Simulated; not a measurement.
# V_Sn (0) in a 72-atom cell of SnO2 (P4_2/mnm), part 2 of 2

How does the lattice of SnO2 (P4_2/mnm) respond to V_Sn at charge 0, and which states lie at the filling edge? The model is a cell of 72 host atoms with 1 Sn taken out.

Plane-wave PAW DFT, r2SCAN; relaxation and single points of a defect supercell.

So far: Set-up; Relaxation, r2SCAN.

## Step 3: Single point on the relaxed structure

Level of this step: plane-wave PAW DFT, r2SCAN; single point of a neutral defect supercell on the structure relaxed with r2SCAN; PAW set soft_1.

The relaxed structure is kept and the sampling changed to a 2×2×2 shifted mesh. This run also reports how far each state near the gap is spread, and the spin density at the nuclei.

The sampling is now a 2×2×2 shifted mesh.

File q0_M2.point/input.yaml:

```yaml
crystal:
  checkpoint: "../q0_M2.relax.run"
  host: checkpoint
basis:
  ecutwfc: 500
  xc_grid: 2
hamiltonian:
  xc: r2scan
  pseudopotentials: { kind: paw, paw: { folder: soft_1 } }
kpoints:
  mp_grid: { grid: [2, 2, 2], shift: [0.5, 0.5, 0.5] }
magnetization:
  spin_polarized: true
  initial_magnetization: 2
  spin_locking: { lock_magnetization: hard }
scf:
  occupations: { method: fermi_dirac, width: 0.01 }
  max_iter: 80
output:
  forces: true
  eigenvalues: true
  charged_corrections:
    epsilon: [4.6, 4.6, 4.91]
    static_epsilon: [13.48, 13.48, 10.42]
    defect_position: [0.5, 0.5, 0.666667]
  eigenstates: { localisation: true }
  populations: true
  efg: {}
  band_densities: [{ bands: [v1, v1] }, { bands: [c1, c1] }]
  write_density: true
  write_potential: true
  volumetric_format: npy
  elf: true
checkpoint:
  read: "../q0_M2.relax.run"
  write: "../q0_M2.point.run"
  compress: false
  write_wavefunctions: false
  write_every: 100000
```

The run is started by

```bash
> dft run input.yaml --threads 8 --pin off --max-ram 15073MiB --backend cpu --events-out ev --progress --plain --runs-dir out
```

Numbers of over 12 decimals in the logs are rounded to 6 here.

What it wrote:

```text
[...]
crystal.checkpoint: the structure is that of <dir>, a `relax` run, at its step 14: its result, under r2scan at a charge of 0 e; 71 atoms read, 0 with a starting moment; crystal.structure_sha256 for this input is
Sn: output.efg is read without spin–orbit coupling, which moves field gradients at and beside such atoms by some per cent and up to a factor of two; PAW files take it under magnetization.noncollinear and magnetization.spin_orbit
[...]
Crystal: 71 atoms, lattice volume = 869.415 Å³
Basis set: ecut = 500 eV, 22119 PW (Γ), exchange–correlation on 144×144×144 points (8 copies of the dense FFT grid, shifted against one another)
Bands: 377, of which v1, the nominal top of the filled ones, is band 305 counted from 1 (304 counted from 0)
Symmetry: 1 space group operations
[...]
k-points: 4 of 8 (time reversal used)
[...]
Stability of the state it starts from, as read at its close in the collinear treatment: not read, because the mixer in use, unlike msr1, does not test its closes by its own steps (another_mixer); its run was given moments
Starting moments: Σ|m| = 2 μB on 71 of 71 sites; this step starts from the density that it was given
[...]
SCF iter  12: F=-166178.715687 eV  HF=-166178.715687 eV  |F-HF|=4.89e-9  |Δ(HF+E_count)|=   3.41e-8  Δρ=1.48e-6 (↑1.12e-6 ↓1.48e-6)  dr2=3.74e-8  dr2_τ=6.42e-10  dr2_m=2.25e-9  M=2.000 μB ∫|m|=4.361 μB  ethr=1.64e-11  ⟨swp⟩=11.1  Hψ=19133  notcnv=0
SCF 1 converged in 12 iterations: F = -166178.715687 eV  dr2 = 3.74e-8
[...]
this state was not tested for a lower state beside it, because the mixer in use, unlike msr1, does not test its closes by its own steps (another_mixer; see scf.mixing.algorithm and scf.lower_state_search)
SCF converged after 12 iterations
Magnetization: 2.0000 μB (306.0000 up, 304.0000 down)
Absolute magnetization: 4.3713 μB (∫|ρ↑−ρ↓|, with the PAW one-centre terms)
[...]
Per-site moments (μB) at R_I (Å): [(2.6439581534314463e-5, 0.850136), (-2.2804518622910124e-5, 0.847087), (-0.000416099, 0.851840), [... 68 left out ...]
Free energy (F): -166178.715687 eV
[...]
Internal energy: -166178.715687 eV  (E = F + TS)
E sigma→0 (E₀):  -166178.715687 eV
Entropy (-TS):   -0.000000 eV (-0.000 meV/atom)
Fermi energy:    8.797992 (↑ 8.930649, ↓ 8.797992) eV
[...]
--- Forces (eV/Å), atoms counted from 1 ---
  atom   1  Sn     0.00840826    -0.00457812    -0.01126120
  atom   2  Sn     0.00064233     0.00334587     0.01154933
  [... 10 atoms left out ...]
  atom  13  Sn    -0.00553733     0.00451709     0.02874257
  [... 4 atoms left out ...]
  atom  18  O      0.00065761    -0.01444060    -0.00140648
  [... 9 atoms left out ...]
  atom  28  O      0.01003488    -0.02075530     0.00993299
  [... 5 atoms left out ...]
  atom  34  O     -0.00575292     0.00540071    -0.00164174
  [... 10 atoms left out ...]
  atom  45  O     -0.00619816     0.00598381     0.00069978
  [... 5 atoms left out ...]
  atom  51  O      0.00635426    -0.00167994    -0.01059258
  [... 1 atom left out ...]
  atom  53  O      0.00214469     0.00271961    -0.00097904
  [... 2 atoms left out ...]
  atom  56  Sn    -0.02568134     0.00760446    -0.00626695
  [... 5 atoms left out ...]
  atom  62  Sn     0.00503363     0.00912319    -0.01899464
  [... 7 atoms left out ...]
  atom  70  O      0.00332690    -0.00498629    -0.00477546
  [... 1 atom left out ...]
  max |Σ_I F_I| component: 2.39e-3 eV/Å
--- PAW observables at the nuclei: V_zz in 10²¹ V/m², potentials from the cell's mean, atoms counted from 1 ---
  [... 24 lines on atoms farther from the defect left out ...]
  atom  13  Sn V_zz =    -7.538539   η = 0.6293   by run symmetry: allowed
            electrostatic potential = -8174.629070 V   contact ρ = 1310749.224417 e/Å³   contact ρ_s (e/Å³): all electrons -0.548681, valence -0.537670
  [... 8 lines on atoms farther from the defect left out ...]
  atom  18  O  V_zz =    -8.347612   η = 0.5439   by run symmetry: allowed
[...]
atom  28  O  V_zz =   +16.248545   η = 0.8759   by run symmetry: allowed
[...]
atom  34  O  V_zz =    +9.526234   η = 0.5850   by run symmetry: allowed
[...]
atom  45  O  V_zz =   +19.045015   η = 0.7728   by run symmetry: allowed
[...]
atom  51  O  V_zz =   +19.914292   η = 0.7700   by run symmetry: allowed
[...]
atom  53  O  V_zz =   -10.174631   η = 0.0376   by run symmetry: allowed
[...]
atom  56  Sn V_zz =    -9.038249   η = 0.3923   by run symmetry: allowed
[...]
atom  62  Sn V_zz =    +3.256162   η = 0.8639   by run symmetry: allowed
[...]
atom  70  O  V_zz =   +18.941532   η = 0.4231   by run symmetry: allowed
[...]
--- Band table (eV; the first three rows and the last of 8) ---
[...]
[... further k-points left out ...]
--- Löwdin populations: 71 sites ---
  site symbol       q [e]    m [muB]
     0     Sn     12.1468    -0.0005
     1     Sn     12.1420    -0.0001
  [... 10 atoms left out ...]
    12     Sn     12.1510    -0.0044
  [... 4 atoms left out ...]
    17      O      6.7824     0.2029
  [... 9 atoms left out ...]
    27      O      6.5238     0.7706
  [... 5 atoms left out ...]
    33      O      6.8302     0.0663
  [... 10 atoms left out ...]
    44      O      6.4821     0.8456
  [... 5 atoms left out ...]
    50      O      6.4758    -0.8664
  [... 1 atom left out ...]
    52      O      6.8546     0.0028
  [... 2 atoms left out ...]
    55     Sn     12.1374     0.0135
  [... 5 atoms left out ...]
    61     Sn     12.1325    -0.0345
  [... 7 atoms left out ...]
    69      O      6.4450     0.8703
  [... 1 atom left out ...]
  spilling = 0.005024 (of n_electrons = 610.000000)
--- Band densities, each state counted as filled ---
  window                                       electrons  max residual (eV)  cut levels
  bands: [v1, v1]                    1.000000 + 1.000000             3.8e-4           0
  bands: [c1, c1]                    1.000000 + 1.000000             3.2e-4           0
```

Elapsed: 3.6 min, on 8 threads of Arm Neoverse V2, shared host; peak memory 13 GiB.

Under r2SCAN at a 2×2×2 shifted mesh the largest force component on this structure is 0.03 eV/Å.

States next to the filling edge at the first k-point, on the run's own zero (eigenstates.tsv). The participation number counts the atoms that a state is spread over, of 71; bands count from 0.

| spin | band | energy (eV) | occupation | participation | largest share on | share |
| --- | --- | --- | --- | --- | --- | --- |
| down | 298 | 7.906 | 1.00 | 29.2 | O5 | 0.08 |
| down | 299 | 8.049 | 1.00 | 10.8 | O18 | 0.26 |
| down | 300 | 8.101 | 1.00 | 31.7 | O18 | 0.12 |
| down | 301 | 8.316 | 1.00 | 6.0 | O34 | 0.31 |
| down | 302 | 8.458 | 1.00 | 4.5 | O34 | 0.38 |
| down | 303 | 8.634 | 1.00 | 3.5 | O34 | 0.47 |
| down | 304 | 8.953 | 0.00 | 4.4 | O28 | 0.37 |
| down | 305 | 9.182 | 0.00 | 4.5 | O45 | 0.38 |
| down | 306 | 9.288 | 0.00 | 2.6 | O70 | 0.60 |
| down | 307 | 11.428 | 0.00 | 67.7 | Sn37 | 0.02 |
| down | 308 | 12.844 | 0.00 | 47.2 | Sn20 | 0.04 |
| up | 300 | 7.875 | 1.00 | 29.0 | O5 | 0.10 |
| up | 301 | 7.918 | 1.00 | 25.1 | O18 | 0.09 |
| up | 302 | 8.031 | 1.00 | 13.3 | O18 | 0.24 |
| up | 303 | 8.212 | 1.00 | 5.7 | O18 | 0.36 |
| up | 304 | 8.287 | 1.00 | 6.0 | O34 | 0.38 |
| up | 305 | 8.483 | 1.00 | 2.5 | O34 | 0.62 |
| up | 306 | 9.357 | 0.00 | 1.7 | O51 | 0.75 |
| up | 307 | 11.398 | 0.00 | 67.9 | Sn37 | 0.02 |
| up | 308 | 12.809 | 0.00 | 46.9 | Sn26 | 0.04 |
| up | 309 | 12.933 | 0.00 | 47.8 | Sn61 | 0.05 |
| up | 310 | 13.144 | 0.00 | 55.2 | Sn8 | 0.05 |

Under r2SCAN at the first k-point of a 2×2×2 shifted mesh, the highest filled state is spin down, spread over 4 of 71 atoms, and the lowest empty one, 0.32 eV above it, is spin down, spread over 4 of 71 atoms.

Valence electrons by atom (Löwdin), nearest atoms first, with the excess over far atoms of the same element, which can also hold differences between inequivalent host sites (the log counts sites from 0):

| atom | distance from the centre (Å) | electrons | excess |
| --- | --- | --- | --- |
| O70 | 2.04 | 6.445 | -0.416 |
| O18 | 2.06 | 6.782 | -0.078 |
| O34 | 2.12 | 6.830 | -0.030 |
| O28 | 2.17 | 6.524 | -0.337 |
| O45 | 2.19 | 6.482 | -0.379 |
| O51 | 2.28 | 6.476 | -0.385 |
| Sn56 | 3.16 | 12.137 | -0.005 |
| Sn62 | 3.23 | 12.133 | -0.010 |

The largest moments in the atoms' spheres: O70 0.75, O51 -0.74, O45 0.73, O28 0.66, O18 0.18, O42 -0.10 μB.

Spin density in the ab plane at fractional z = 0.667, through the centre, with atoms of Sn and O within 0.45 Å of it.

Ten even steps from '0' (0.0 e/Å³) to '9' (1.5 e/Å³), each cell a mean:
```
000000000000000000000000000
000000000000000000000000000
000000000000000000000000000
000000000000000000000000000
000000000000000000000000000
000000000000000000000000000
000000000000000011000000000
000000000000000159210000000
000000000000000035951000000
000000000000000000320000000
000000000000000000000000000
000000000000000000000000000
000000000000000000000000000
000000000000000000000000000
000000000110000000000000000
000000000110000000000000000
000000000100000000000000000
000000000000000000000000000
000000000000000000000000000
000000000000000000000000000
000000000000000000000000000
000000000000000000000000000
000000000000000000000000000
000000000000000000000000000
```
Columns run along a (9.5 Å), rows up along b (9.5 Å). Atoms in or near the plane, at fractional coordinates: Sn at (0.00, 0.00), O at (0.15, 0.15), O at (0.35, 0.34), Sn at (0.00, 0.50), O at (0.15, 0.65), O at (0.34, 0.85), Sn at (0.50, 0.00), O at (0.65, 0.15), O at (0.85, 0.34), O at (0.66, 0.65), O at (0.85, 0.85).

Electrostatic potential energy in the ab plane at fractional z = 0.667, through the centre, with atoms of Sn and O within 0.45 Å of it. With pseudopotentials it is smooth inside the atoms' cores, unlike the true potential.

Ten even steps from '_' (-28 eV) to '@' (18 eV), each cell a mean:
```
@@++::**%%@@@@@@@@%%**::++%%**::++%%@@@@@@@@@@%%++::**
::::==##%%@@@@@@%%****++::::::==##%%@@@@@@@@##****==::
++**##%%%%@@@@##::__..********##%%%%@@@@@@**..__--##**
%%%%%%%%%%%%%%**______**%%%%%%%%%%%%%%%%%%--____..##%%
@@@@@@@@%%%%%%##--..==%%@@@@@@@@@@%%%%%%%%**....++%%@@
@@@@@@@@%%%%%%%%%%%%@@@@@@@@@@@@@@%%%%%%%%%%%%%%@@@@@@
@@@@%%**==**%%%%%%%%@@@@@@@@@@@@%%++++##%%%%%%@@@@@@@@
@@@@++____..##%%%%@@@@@@@@@@@@%%--____--%%%%%%%%@@@@@@
##%%==____..##@@@@@@@@@@@@@@@@%%--____::##%%%%%%%%%%##
--++**==--**@@@@@@@@@@@@@@@@@@@@##--::**%%@@%%%%##**==
==::==##%%@@@@@@@@@@@@@@@@@@@@@@@@@@@@@@@@@@%%%%**::--
@@**::**%%@@@@@@@@@@@@@@@@@@@@@@@@@@@@@@@@@@%%##==::%%
@@==::**%%@@@@@@@@@@@@@@@@@@@@@@@@@@@@@@@@@@@@%%==::##
::::++##%%@@@@@@@@%%%%@@@@@@@@@@@@@@@@@@@@@@%%##**--::
++**##%%%%@@@@%%==..::##@@@@@@@@@@@@@@@@@@##::..--##**
%%%%%%%%%%%%%%##..____++@@@@@@@@@@@@@@@@%%==____..##%%
@@@@@@@@%%%%%%##--__::##@@@@@@@@@@@@%%%%%%**..__--%%@@
@@@@@@@@%%%%%%%%%%##%%@@@@@@@@@@@@@@%%%%%%%%####%%@@@@
@@@@@@**==**%%%%%%%%@@@@@@@@@@@@##++++##%%%%%%%%@@@@@@
@@@@**..__..##%%%%%%@@@@@@@@@@%%::____==%%%%%%%%@@@@@@
%%%%++____..##@@@@%%%%%%%%##%%##::____==%%%%%%%%%%%%%%
--==**==--**@@@@@@%%%%**==--==**++--==%%@@@@@@%%%%**==
==::--##%%@@@@@@@@%%##--::++--::**%%@@@@@@@@@@%%**::::
@@##::**%%@@@@@@@@%%**::##@@%%::==%%@@@@@@@@@@%%++::%%
```
Columns run along a (9.5 Å; values clipped at the 3rd and 97th percentile), rows up along b (9.5 Å). Atoms in or near the plane, at fractional coordinates: Sn at (0.00, 0.00), O at (0.15, 0.15), O at (0.35, 0.34), Sn at (0.00, 0.50), O at (0.15, 0.65), O at (0.34, 0.85), Sn at (0.50, 0.00), O at (0.65, 0.15), O at (0.85, 0.34), O at (0.66, 0.65), O at (0.85, 0.85).

ELF in the ab plane at fractional z = 0.667, through the centre, with atoms of Sn and O within 0.45 Å of it. It is the smooth field of the valence electrons, not physical close to the nuclei.

Ten even steps from '0' (0.00) to '9' (0.89), each cell a mean:
```
001100024421000110000233210
111100278873111110003788521
111000489787311100016988862
000000487478510000016865883
000000268898500000003788973
013552125775200023421368741
048987311221000368872112100
169868730000001687785100000
158758840000002797675100000
126899730000001799973000111
012466310000000378851000110
001111000000000011100000110
001100013432000000000122110
111100158987300000003687521
111000379899720000016998852
000000488479830000016864883
000000268789710001004788984
003542125786300256411478861
048987311321002699852123210
169868730000003896785100000
158758840000012785796100000
126899730001111489985100011
012466400011100136652000111
001111000011000111100000110
```
Columns run along a (9.5 Å), rows up along b (9.5 Å). Atoms in or near the plane, at fractional coordinates: Sn at (0.00, 0.00), O at (0.15, 0.15), O at (0.35, 0.34), Sn at (0.00, 0.50), O at (0.15, 0.65), O at (0.34, 0.85), Sn at (0.50, 0.00), O at (0.65, 0.15), O at (0.85, 0.34), O at (0.66, 0.65), O at (0.85, 0.85).

## Step 4: Outcome

| Quantity | Value |
| --- | --- |
| charge | 0 |
| total moment | 2.00 μB, locked in the input |
| energy gained in the first finished relaxation of this state as set up | 2.02 eV, from the randomly displaced start |
| largest displacement from the ideal sites | 0.31 Å |
| atoms nearest to the centre | O 2.04, O 2.06, O 2.12, O 2.17, O 2.19, O 2.28 Å |
| highest filled state at the first k-point | spin down, spread over 4 of 71 atoms |
| lowest empty state at the first k-point | 0.32 eV above it, spin down, spread over 4 of 71 atoms |
| largest moment in an atom's sphere | 0.75 μB on O70; 2 others come within a tenth of that |

At charge 0 the cell relaxes by 2.02 eV from its start (a figure that depends in part on that start) in its first finished relaxation; after the last one (r2SCAN) atoms stand up to 0.31 Å from the ideal sites; at the first k-point the highest filled state is spread over 4 of 71 atoms and the lowest empty one lies 0.32 eV above it. The energy fell by 2.020 eV from the randomly displaced start; against the sites as typed, O51 ends farthest off, by 0.31 Å, once the mean shift is taken out. Keep in mind: r2SCAN makes the gap too small and tends to spread out bound carriers; spin–orbit coupling, which can matter with heavy atoms, is left out.

[Logs are printed without paths, hosts, clocks, repeated set-up lines and the standing remarks that a program may print on its own settings, such as how far it seeks lower states.]

[Hosts, paths, dates, database ids (printed as entryN), source tags and the programs' standing remarks are cut or masked in the printed files.]

[A defect's name tells the site on which it was built; relaxed atoms can leave that site.]

[For some hosts the program warned that the k-mesh of the response run may be too coarse for force constants and the static dielectric constant; such warnings are not shown here.]
